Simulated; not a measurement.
# Magnetic state of NiPt3 from several starts

Does NiPt3 prefer parallel or opposed moments?

Program: an electronic-structure code. Level of theory: PBEsol; plane-wave spin-polarised DFT, collinear, PAW, self-consistent single point; PAW set soft_1. Results are calculated unless marked as measured.

This is a report of a sequence of runs, with most program output left out.

### 1. The structure

It takes space group Pm-3m (No. 221, cubic). Conventional cell: a = 3.855 Å, b = 3.855 Å, c = 3.855 Å, α = 90.00°, β = 90.00°, γ = 90.00°. Ni has 12 Pt at 2.73 Å nearest. Nearest to Pt lie 4 Ni at 2.73 Å and 8 Pt at 2.73 Å. Farther neighbours are not listed.

Structure file:

```cif
data_structure
_symmetry_space_group_name_H-M 'Pm-3m'
_symmetry_Int_Tables_number 221
_cell_length_a 3.8550
_cell_length_b 3.8550
_cell_length_c 3.8550
_cell_angle_alpha 90.000
_cell_angle_beta 90.000
_cell_angle_gamma 90.000
_cell_volume 57.29
loop_
_atom_site_label
_atom_site_type_symbol
_atom_site_symmetry_multiplicity
_atom_site_Wyckoff_symbol
_atom_site_fract_x
_atom_site_fract_y
_atom_site_fract_z
_atom_site_occupancy
Ni1 Ni 1 a 0.00000 0.00000 0.00000 1
Pt1 Pt 3 c 0.00000 0.50000 0.50000 1
```

### 2. Order 1, typed as ferro +

The first start has every moment pointing the same way.

input.yaml

```yaml
crystal:
  lattice:
    - [3.8550366, 0.0, 0.0]
    - [0.0, 3.8550366, 0.0]
    - [0.0, 0.0, 3.8550366]
  atoms:
    - { symbol: Ni, position: [0.0, 0.0, 0.0], spin: 1.0 }
    - { symbol: Pt, position: [0.0, 0.5, 0.5] }
    - { symbol: Pt, position: [0.5, 0.0, 0.5] }
    - { symbol: Pt, position: [0.5, 0.5, 0.0] }
magnetization:
  spin_polarized: true
kpoints:
  mp_grid: { grid: [10, 10, 10] }
hamiltonian:
  xc: pbesol
  pseudopotentials: { kind: paw, paw: { folder: soft_1 }, xc_functional: pbe }
scf:
  occupations: { method: fermi_dirac, width: 0.1 }
  lower_state_search: "off"
checkpoint:
  write: ground.run
  compress: false
  write_wavefunctions: false
  write_every: 100000
```

Command:

```sh
> dft run input.yaml --threads 4 --pin off --max-ram 8192MiB --backend cpu --events-out ev --progress --plain --runs-dir out
```

The job ended after 9.8 s (4 threads of Arm Neoverse V1, shared host; peak memory 0.49 GiB; 26 s of CPU time).

Site moment by atom:

```
atom  site moment (μB)
 Ni1             0.648
 Pt2             0.137
 Pt3             0.137
 Pt4             0.137
```

The run ends ferromagnetic, with moments up to 0.648 μB.

### 3. Start 2: antiferro q=(1/2,1/2,1/2) +−

Wavevectors q are in fractions of the reciprocal vectors of the first cell as typed.

Now an order with opposed moments, at the same cutoff and smearing.

The cell is doubled to 8 atoms to hold this order.

input.yaml, the sections that differ from step 2:

```yaml
crystal:
  lattice:
    - [7.7100732, 0.0, 0.0]
    - [3.8550366, 3.8550366, 0.0]
    - [3.8550366, 0.0, 3.8550366]
  atoms:
    - { symbol: Ni, position: [0.0, 0.0, 0.0], spin: 1.0 }
    - { symbol: Ni, position: [0.5, 0.0, 0.0], spin: -1.0 }
    - { symbol: Pt, position: [0.5, 0.5, 0.5] }
    - { symbol: Pt, position: [0.0, 0.5, 0.5] }
    - { symbol: Pt, position: [0.0, 0.0, 0.5] }
    - { symbol: Pt, position: [0.5, 0.0, 0.5] }
    - { symbol: Pt, position: [0.0, 0.5, 0.0] }
    - { symbol: Pt, position: [0.5, 0.5, 0.0] }
kpoints:
  mp_grid: { grid: [5, 10, 10] }
# magnetization, hamiltonian, scf, checkpoint: as in step 2
```

Elapsed: 8.1 s, on 4 threads; peak memory 0.77 GiB; 31 s of CPU time.

Site moment by atom:

```
atom  site moment (μB)
 Ni1             0.739
 Ni2            -0.739
 Pt3             0.000
 Pt4             0.000
 Pt5             0.000
 Pt6             0.000
 Pt7             0.000
 Pt8             0.000
```

The run ends antiferromagnetic, with moments up to 0.739 μB, 0.423 meV an atom above the first run in free energy.

### 4. Start 3: antiferro q=(0,0,1/2) +−

A self-consistent run from these starting moments shows which magnetic state they lead to.

The cell is doubled to 8 atoms to hold this order.

This run holds the same structure in another cell (a 7.710 → 3.855 Å, b 5.452 → 3.855 Å, c 5.452 → 7.710 Å, α 60.0 → 90.0°, β 45.0 → 90.0°, γ 45.0 → 90.0°).

input.yaml, the sections that differ from step 3:

```yaml
crystal:
  lattice:
    - [3.8550366, 0.0, 0.0]
    - [0.0, 3.8550366, 0.0]
    - [0.0, 0.0, 7.7100732]
  atoms:
    - { symbol: Ni, position: [0.0, 0.0, 0.0], spin: 1.0 }
    - { symbol: Ni, position: [0.0, 0.0, 0.5], spin: -1.0 }
    - { symbol: Pt, position: [0.0, 0.5, 0.25] }
    - { symbol: Pt, position: [0.0, 0.5, 0.75] }
    - { symbol: Pt, position: [0.5, 0.0, 0.25] }
    - { symbol: Pt, position: [0.5, 0.0, 0.75] }
    - { symbol: Pt, position: [0.5, 0.5, 0.0] }
    - { symbol: Pt, position: [0.5, 0.5, 0.5] }
kpoints:
  mp_grid: { grid: [10, 10, 5] }
# magnetization, hamiltonian, scf, checkpoint: as in step 3
```

The job ended after 23 s (4 threads; peak memory 1 GiB; 92 s of CPU time).

Site moment by atom:

```
atom  site moment (μB)
 Ni1             0.350
 Ni2            -0.350
 Pt3             0.000
 Pt4             0.000
 Pt5             0.000
 Pt6             0.000
 Pt7             0.034
 Pt8            -0.034
```

The run ends antiferromagnetic, with moments up to 0.350 μB, 3.90 meV an atom above the first run in free energy.

### 5. Start 4: antiferro q=(0,1/2,1/2) +−

The cell is doubled to 8 atoms to hold this order.

This run holds the same structure in another cell (b 3.855 → 7.710 Å, c 7.710 → 5.452 Å, α 90.0 → 45.0°).

input.yaml, the sections that differ from step 4:

```yaml
crystal:
  lattice:
    - [3.8550366, 0.0, 0.0]
    - [0.0, 7.7100732, 0.0]
    - [0.0, 3.8550366, 3.8550366]
  atoms:
    - { symbol: Ni, position: [0.0, 0.0, 0.0], spin: 1.0 }
    - { symbol: Ni, position: [0.0, 0.5, 0.0], spin: -1.0 }
    - { symbol: Pt, position: [0.0, 0.0, 0.5] }
    - { symbol: Pt, position: [0.0, 0.5, 0.5] }
    - { symbol: Pt, position: [0.5, 0.75, 0.5] }
    - { symbol: Pt, position: [0.5, 0.25, 0.5] }
    - { symbol: Pt, position: [0.5, 0.25, 0.0] }
    - { symbol: Pt, position: [0.5, 0.75, 0.0] }
kpoints:
  mp_grid: { grid: [10, 5, 10] }
# magnetization, hamiltonian, scf, checkpoint: as in step 4
```

Elapsed: 42 s, on 4 threads; peak memory 1.1 GiB.

The run ends non-magnetic by the rule used here (no moment over 0.15 μB; the largest is 0.002), 4.12 meV an atom above the first run in free energy.

### 6. Ranking

Lowest of the starts tried; no proof of the ground state; «order kept» is no where a typed moment turned over or fell under 0.15 μB. Ranking, by row:

```
                 typed order        final state  order kept  energy over the lowest (meV an atom)  energy (meV a magnetic atom)  largest moment (μB)  net moment (μB a cell)  atoms
                     ferro +      ferromagnetic         yes                                     0                             0                0.648                   1.026      4
antiferro q=(1/2,1/2,1/2) +-  antiferromagnetic         yes                                 0.423                         1.691                0.739                       0      8
    antiferro q=(0,0,1/2) +-  antiferromagnetic         yes                                 3.897                         15.59                 0.35                       0      8
  antiferro q=(0,1/2,1/2) +-       non-magnetic          no                                 4.121                         16.49                0.002                       0      8
```

### 7. Check by the couplings

Couplings from a run on the lowest state (constrained moments), the nearest shells, then any above a tenth of the largest J:

```
 pair  distance (Å)  mean J (meV)  range within the shell (meV)
Ni–Ni          3.86       -0.0649                             0
Ni–Ni          5.45          1.13                             0
Ni–Ni          6.68       -0.0844                             0
Ni–Ni          7.71       -0.0329                             0
Ni–Ni          8.62        0.0861                             0
Ni–Ni          9.44        0.0679                             0
```

With E = −Σ J e·e over ordered pairs, summed pair by pair out to 10.90 Å, the orders cost (meV a magnetic atom):

```
                 typed order  self-consistent  from the couplings
                     ferro +              0.0                 0.0
antiferro q=(1/2,1/2,1/2) +-              1.7                 2.0
    antiferro q=(0,0,1/2) +-             15.6                20.0
```

### 8. Results

```json
{"lowest state found": "ferromagnetic (typed ferro +)", "largest site moment in that state": "0.648 μB", "net moment a cell in that state": "1.03 μB", "next state": "antiferromagnetic, 1.69 meV a magnetic atom higher"}
```

In words: Of the runs that finished, the ferromagnetic state from the start «ferro +» lies lowest, with moments up to 0.648 μB, 1.7 meV a magnetic atom below the next, an antiferromagnetic state. The two lowest states lie so close that the mesh, the functional or spin–orbit coupling could swap them. 1 of 4 starts lost or turned typed moments, so their energies belong to the state reached, not the one typed. The couplings rank the orders as the self-consistent runs do; the largest miss is 4.36 meV, on an order at 15.6 meV. The smearing matters: by the energies extrapolated to zero width, «antiferro q=(1/2,1/2,1/2) +−» would come first. These are free energies at a smearing of 0.1 eV; extrapolated to zero width the step to the next state is -0.661 meV a magnetic atom.

**Limits.** Only free energies at a smearing of 0.1 eV are compared; with states at the Fermi level the differences shift at zero width. Only 4 distinct collinear end states were compared; further patterns, canted and longer-period orders are not in the ranking. The cell is a computed entry of a database, at its computed volume; whether it is the phase that this substance takes at low temperature was not checked, so the results belong to this structure alone. The program's own search for lower states was off in the run that this rests on.

[Logs and program files are shortened in this print: banners, set-up blocks, solver, clock and traceback lines can be left out without a mark of their own.]

[Logs are printed without paths, hosts, clocks, repeated set-up lines and the standing remarks that a program may print on its own settings, such as how far it seeks lower states.]

[Hosts, paths, dates, database ids (printed as entryN), source tags and the programs' standing remarks are cut or masked in the printed files.]

[Where a cell is said to come from a database of computed structures, the database is the Materials Project.]
